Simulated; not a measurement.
# SrLi2SnS4: convergence and level of theory in optics

Aim: to see which settings the spectrum of SrLi2SnS4 depends on, and what each costs.

Calculated with an electronic-structure code; DFT, PBE, plane-wave PAW, default files, scalar-relativistic, independent-particle optical response without local fields.

Most raw output is cut from this account.

## (1) Set-up

The structure is tetragonal, space group I-42m (No. 121). Conventional cell: a = 6.659 Å, b = 6.659 Å, c = 7.918 Å, α = 90.00°, β = 90.00°, γ = 90.00°. Nearest to Sn lie 4 S at 2.37 Å. Nearest to Sr lie 8 S at 3.08 to 3.25 Å. S has 1 Sn at 2.37 Å and 2 Li at 2.47 Å and 2 Sr at 3.08 to 3.25 Å nearest. Nearest to Li lie 4 S at 2.47 Å. Farther neighbours and most contacts between anions are not listed.

## (2) Spectrum

The spectrum is a sum over vertical transitions between filled and empty bands at the fixed density, so many empty bands are needed.

Contents of input.yaml:

```yaml
crystal:
  lattice:
    - [-3.3295, 3.3295, 3.959]
    - [3.3295, -3.3295, 3.959]
    - [3.3295, 3.3295, -3.959]
  atoms:
    - { symbol: Sn, position: [0.0, 0.0, 0.0] }
    - { symbol: Sr, position: [0.5, 0.5, 0.0] }
    - { symbol: S, position: [0.37794, 0.96474, 0.0] }
    - { symbol: S, position: [0.62206, 0.62206, 0.5868] }
    - { symbol: S, position: [0.96474, 0.37794, 0.0] }
    - { symbol: S, position: [0.03526, 0.03526, 0.4132] }
    - { symbol: Li, position: [0.75, 0.25, 0.5] }
    - { symbol: Li, position: [0.25, 0.75, 0.5] }
kpoints:
  mp_grid: { grid: [5, 5, 5] }
scf:
  occupations: { method: fixed }
hamiltonian:
  xc: pbe
  pseudopotentials: { kind: paw }
output:
  optics:
    e_range: [0, 14]
    de: 0.05
    sigma: 0.1
    nscf_kmesh: { grid: [6, 6, 6] }
    bands: { spectra_wanted_up_to: 14 }
```

Command:

```sh
$ dft run input.yaml --threads 4 --pin off --max-ram 8192MiB --backend cpu --events-out ev --progress --plain --runs-dir out
```

The job ended after 39 s (4 threads of Intel Xeon 6975P-C (Granite Rapids), shared host; peak memory 1.7 GiB).

This step gave:

| Property | Result |
| --- | --- |
| electronic dielectric constant ε∞, mean over x, y and z (by symmetry where fewer were run) | 5.697 |
| absorption onset, first axis (α over 10⁴ cm⁻¹, or the direct gap if that lies higher) | 3.051 eV |
| main peak of Im epsilon, first axis | 5.471 eV |
| photocurrent from vertical transitions in a film 500 nm thick on a perfect mirror (two passes), AM1.5G, no front reflection, all carriers collected | 1.788 mA/cm² |
| least direct gap on the mesh | 2.673 eV |
| bands summed | 78 |
| spectra valid up to | 20.01 eV |
| program's estimate of the k-sum error in Im epsilon | 0.04 % |
| electrons in the f-sum | 37.46 |

The Im ε has structure finer than the step of the table below, so its rows give means over 0.5 eV, whole bins alone (the curve runs from 0 to 14 eV). Peaks (eV: height): E ∥ x or y 3.50: 7.83, 5.45: 11.7; E ∥ z 3.45: 5.13, 5.45: 10.6, 6.35: 10.2.

Im ε against photon energy; means over each step:

```csv
photon energy (eV),E ∥ x or y,E ∥ z
2.5,1.9e-4,5.3e-5
3.0,0.331,0.228
3.5,5.93,4.14
4.0,3.54,2.63
4.5,4.25,3.64
5.0,7.16,7.49
5.5,10.5,9.17
6.0,8.76,9.03
6.5,7.83,9.98
7.0,6.74,7.87
7.5,5.32,5.95
8.0,3.93,4.01
8.5,4.29,3.00
9.0,3.32,2.98
9.5,3.06,2.45
10.0,3.01,2.51
10.5,2.86,2.38
11.0,2.56,2.41
11.5,1.98,1.91
12.0,1.29,1.50
12.5,0.974,1.16
13.0,0.792,0.810
13.5,0.628,0.779
```

## (3) Functional LDA

The cell stays as it is, so only the potential changes with the functional.

This step: DFT, LDA, plane-wave PAW, default files, scalar-relativistic, independent-particle optical response without local fields.

Edit input.yaml of step 2 so:

```diff
@@ -19,3 +19,3 @@
 hamiltonian:
-  xc: pbe
+  xc: lda
   pseudopotentials: { kind: paw }
```

Run time: 39 s. Hardware: 4 threads; peak memory 1.8 GiB; 2.4 min of CPU time.

Numbers from this step:

* electronic dielectric constant ε∞, mean over x, y and z (by symmetry where fewer were run): 6.038
* absorption onset, first axis (α over 10⁴ cm⁻¹, or the direct gap if that lies higher): 2.843 eV
* main peak of Im epsilon, first axis: 5.332 eV
* photocurrent from vertical transitions in a film 500 nm thick on a perfect mirror (two passes), AM1.5G, no front reflection, all carriers collected: 3.063 mA/cm²
* least direct gap on the mesh: 2.455 eV
* spectra valid up to: 19.85 eV
* electrons in the f-sum: 37.45

The Im ε, E ∥ x or y has structure finer than the step of the table below, so its rows give means over 0.5 eV, whole bins alone (the curve runs from 0 to 14 eV). Peaks (eV: height): base run 3.50: 7.83, 5.45: 11.7; functional LDA 3.35: 8.21, 5.35: 12.1.

The runs together, line E ∥ x or y. The Im ε, E ∥ x or y by photon energy; means over each step:

```csv
photon energy (eV),base run,functional LDA
2.0,0,0
2.5,1.9e-4,0.00525
3.0,0.331,1.79
3.5,5.93,6.68
4.0,3.54,3.33
4.5,4.25,5.86
5.0,7.16,8.70
5.5,10.5,10.6
6.0,8.76,8.65
6.5,7.83,7.57
7.0,6.74,6.52
7.5,5.32,4.78
8.0,3.93,4.11
8.5,4.29,4.15
9.0,3.32,3.11
9.5,3.06,3.04
10.0,3.01,2.89
10.5,2.86,2.76
11.0,2.56,2.41
11.5,1.98,1.76
12.0,1.29,1.16
12.5,0.974,0.927
13.0,0.792,0.739
13.5,0.628,0.605
```

ε∞ goes from 5.70 to 6.04, the least direct gap goes from 2.67 to 2.46 eV, the onset goes from 3.05 to 2.84 eV and the main peak goes from 5.47 to 5.33 eV, at about the same cost.

## (4) Functional r2SCAN

The geometry of step 2 again, with the functional and the cutoff changed.

One rung up from the GGA: a meta-GGA.

This step: DFT, r2SCAN, plane-wave PAW, default files, scalar-relativistic, independent-particle optical response without local fields.

Edit input.yaml of step 3 so:

```diff
@@ -19,3 +19,3 @@
 hamiltonian:
-  xc: lda
+  xc: r2scan
   pseudopotentials: { kind: paw }
```

Total energies of two functionals don't compare. The cutoff isn't typed and follows the default for these files.

It took 48 s on 4 threads; peak memory 2.1 GiB; 3 min of CPU time.

Numbers from this step:

```
electronic dielectric constant ε∞, mean over x, y and z (by symmetry where fewer were run)                                                          : 5.088
absorption onset, first axis (α over 10⁴ cm⁻¹, or the direct gap if that lies higher)                                                               : 3.558 eV
main peak of Im epsilon, first axis                                                                                                                 : 5.971 eV
photocurrent from vertical transitions in a film 500 nm thick on a perfect mirror (two passes), AM1.5G, no front reflection, all carriers collected : 0.4340 mA/cm²
least direct gap on the mesh                                                                                                                        : 3.087 eV
spectra valid up to                                                                                                                                 : 21.14 eV
program's estimate of the k-sum error in Im epsilon                                                                                                 : 0.19 %
electrons in the f-sum                                                                                                                              : 39.27
```

The Im ε, E ∥ x or y has structure finer than the step of the table below, so its rows give means over 0.5 eV, whole bins alone (the curve runs from 0 to 14 eV). Peaks (eV: height): base run 3.50: 7.83, 5.45: 11.7; functional r2SCAN 3.95: 7.01, 5.95: 10.6.

The runs together, line E ∥ x or y. Table of Im ε, E ∥ x or y by photon energy; means over each step:

```csv
photon energy (eV),base run,functional r2SCAN
2.5,1.9e-4,0
3.0,0.331,7.2e-4
3.5,5.93,0.357
4.0,3.54,5.52
4.5,4.25,2.80
5.0,7.16,3.90
5.5,10.5,6.22
6.0,8.76,9.63
6.5,7.83,8.22
7.0,6.74,7.41
7.5,5.32,6.26
8.0,3.93,5.35
8.5,4.29,3.78
9.0,3.32,4.00
9.5,3.06,3.42
10.0,3.01,2.95
10.5,2.86,3.02
11.0,2.56,2.92
11.5,1.98,2.62
12.0,1.29,2.20
12.5,0.974,1.55
13.0,0.792,1.09
13.5,0.628,0.877
```

ε∞ goes from 5.70 to 5.09, the least direct gap goes from 2.67 to 3.09 eV, the onset goes from 3.05 to 3.56 eV and the main peak goes from 5.47 to 5.97 eV, at about the same cost.

## (5) Static response with local fields, r2SCAN

Perturbation theory gives the static response with local fields and the functional's kernel, and it needs no empty bands.

This step: DFT, r2SCAN, plane-wave PAW, default files, scalar-relativistic, static field response by perturbation theory with local fields.

Edit input.yaml of step 4 so:

```diff
@@ -21,8 +21,2 @@
   pseudopotentials: { kind: paw }
-output:
-  optics:
-    e_range: [0, 14]
-    de: 0.05
-    sigma: 0.1
-    nscf_kmesh: { grid: [6, 6, 6] }
-    bands: { spectra_wanted_up_to: 14 }
+dielectric: {}
```

Elapsed: 98 s, on 4 threads; peak memory 3.3 GiB; 6.3 min of CPU time.

Read-outs, printed or worked out from the files:

| Property | Result |
| --- | --- |
| electronic dielectric constant ε∞, mean over x, y and z (by symmetry where fewer were run) | 4.651 |

ε∞ with local fields:

```
4.69 0.00 0.00
0.00 4.69 0.00
0.00 0.00 4.57
```

Diagonal elements. Born, by row:

```csv
atom,Z*xx (e),Z*yy (e),Z*zz (e)
Sn1,3,3,3.324
Sr2,2.47,2.47,2.751
S3,-1.986,-1.986,-1.874
S4,-1.986,-1.986,-1.874
S5,-1.986,-1.986,-1.874
S6,-1.986,-1.986,-1.874
Li7,1.237,1.237,0.71
Li8,1.237,1.237,0.71
```

The principal values of the ε∞ with local fields are 4.57, 4.69 and 4.69.

## (6) Spin-orbit coupling

Does spin-orbit coupling matter here? It needs spinor wave functions, so it costs several times more.

This step: DFT, PBE, plane-wave PAW, default files, with spin-orbit coupling, independent-particle optical response without local fields.

Edit input.yaml of step 5 so:

```diff
@@ -19,4 +19,13 @@
 hamiltonian:
-  xc: r2scan
-  pseudopotentials: { kind: paw }
-dielectric: {}
+  xc: pbe
+  pseudopotentials: { kind: paw_fr }
+magnetization:
+  noncollinear: true
+  spin_orbit: true
+output:
+  optics:
+    e_range: [0, 14]
+    de: 0.05
+    sigma: 0.1
+    nscf_kmesh: { grid: [6, 6, 6] }
+    bands: { spectra_wanted_up_to: 14 }
```

Elapsed: 3.8 min, on 4 threads; peak memory 4.8 GiB.

This step gave:

* electronic dielectric constant ε∞, mean over x, y and z (by symmetry where fewer were run): 5.698
* absorption onset, first axis (α over 10⁴ cm⁻¹, or the direct gap if that lies higher): 3.041 eV
* main peak of Im epsilon, first axis: 5.475 eV
* photocurrent from vertical transitions in a film 500 nm thick on a perfect mirror (two passes), AM1.5G, no front reflection, all carriers collected: 1.830 mA/cm²
* least direct gap on the mesh: 2.676 eV
* bands summed: 156
* spectra valid up to: 20.02 eV
* program's estimate of the k-sum error in Im epsilon: 0.17 %
* electrons in the f-sum: 37.45

The Im ε, E ∥ x or y has structure finer than the step of the table below, so its rows give means over 0.5 eV, whole bins alone (the curve runs from 0 to 14 eV). Peaks (eV: height): base run 3.50: 7.83, 5.45: 11.7; spin-orbit coupling 3.50: 7.73, 5.50: 11.5.

The runs together, line E ∥ x or y. Table of Im ε, E ∥ x or y by photon energy; means over each step:

```csv
photon energy (eV),base run,spin-orbit coupling
2.5,1.9e-4,2.0e-4
3.0,0.331,0.339
3.5,5.93,5.88
4.0,3.54,3.57
4.5,4.25,4.32
5.0,7.16,7.21
5.5,10.5,10.4
6.0,8.76,8.78
6.5,7.83,7.74
7.0,6.74,6.69
7.5,5.32,5.33
8.0,3.93,3.94
8.5,4.29,4.30
9.0,3.32,3.32
9.5,3.06,3.06
10.0,3.01,3.01
10.5,2.86,2.86
11.0,2.56,2.56
11.5,1.98,1.98
12.0,1.29,1.29
12.5,0.974,0.976
13.0,0.792,0.794
13.5,0.628,0.629
```

ε∞ stays at 5.70, the least direct gap hardly moves (2.673 to 2.676 eV), the onset goes from 3.05 to 3.04 eV and the main peak hardly moves (5.471 to 5.475 eV), at 5.8 times the base run's time.

## (7) Runs side by side

Missteps, static runs and runs along another axis are left out of this table.

Times are for 4 threads of Intel Xeon 6975P-C (Granite Rapids), shared host. Results by setting:

```csv
no.,run,"electronic dielectric constant ε∞, mean over x, y and z (by symmetry where fewer were run)",least direct gap on the mesh (eV),"absorption onset, first axis (α over 10⁴ cm⁻¹, or the direct gap if that lies higher) (eV)","main peak of Im epsilon, first axis (eV)",time,memory (GiB)
1,spectrum,5.697,2.673,3.051,5.471,39 s,1.7
2,functional LDA,6.038,2.455,2.843,5.332,39 s,1.8
3,functional r2SCAN,5.088,3.087,3.558,5.971,48 s,2.1
4,spin-orbit coupling,5.698,2.676,3.041,5.475,3.8 min,4.8
```

## (8) What came out

```yaml
electronic_dielectric_constant_eps_infinity_mean_over_x_y_and_z_by_symmetry_where_fewer_were_run_independent_particles: 5.70
absorption_onset_first_axis_alpha_over_1e4_cm_minus1_or_the_direct_gap_if_that_lies_higher: 3.05 eV
main_peak_of_im_epsilon_first_axis: 5.47 eV
photocurrent_from_vertical_transitions_in_a_film_500_nm_thick_on_a_perfect_mirror_two_passes_am1p5g_no_front_reflection_all_carriers_collected: 1.79 mA/cm²
electronic_dielectric_constant_eps_infinity_mean_over_x_y_and_z_by_symmetry_where_fewer_were_run_static_response_with_local_fields_r2scan: 4.65
```

In words: ε∞ moves most in “functional r2SCAN” (-11 %) and “functional LDA” (+6 %). It changes by under 1 % in “spin-orbit coupling”. The absorption coefficient passes 10⁴ cm⁻¹ at 3.05 eV, inside the visible range. Across the runs of step 7 the electronic dielectric constant ε∞, mean over x, y and z (by symmetry where fewer were run) runs from 5.09 (functional r2SCAN) to 6.04 (functional LDA), while the wall time spans a factor of 5.8. In the base spectrum excitons and phonon-assisted transitions are missing, and so are local fields; PBE gaps are as a rule too small, which pulls the onset down and ε∞ up. In the base run ε includes the program's bounded estimate of what the bands above those summed add. Spin-orbit coupling is left out of the base run although heavy atoms are present.

[Logs are printed without paths, hosts, clocks, repeated set-up lines and the standing remarks that a program may print on its own settings, such as how far it seeks lower states.]

[Hosts, paths, dates, database ids (printed as entryN), source tags and the programs' standing remarks are cut or masked in the printed files.]
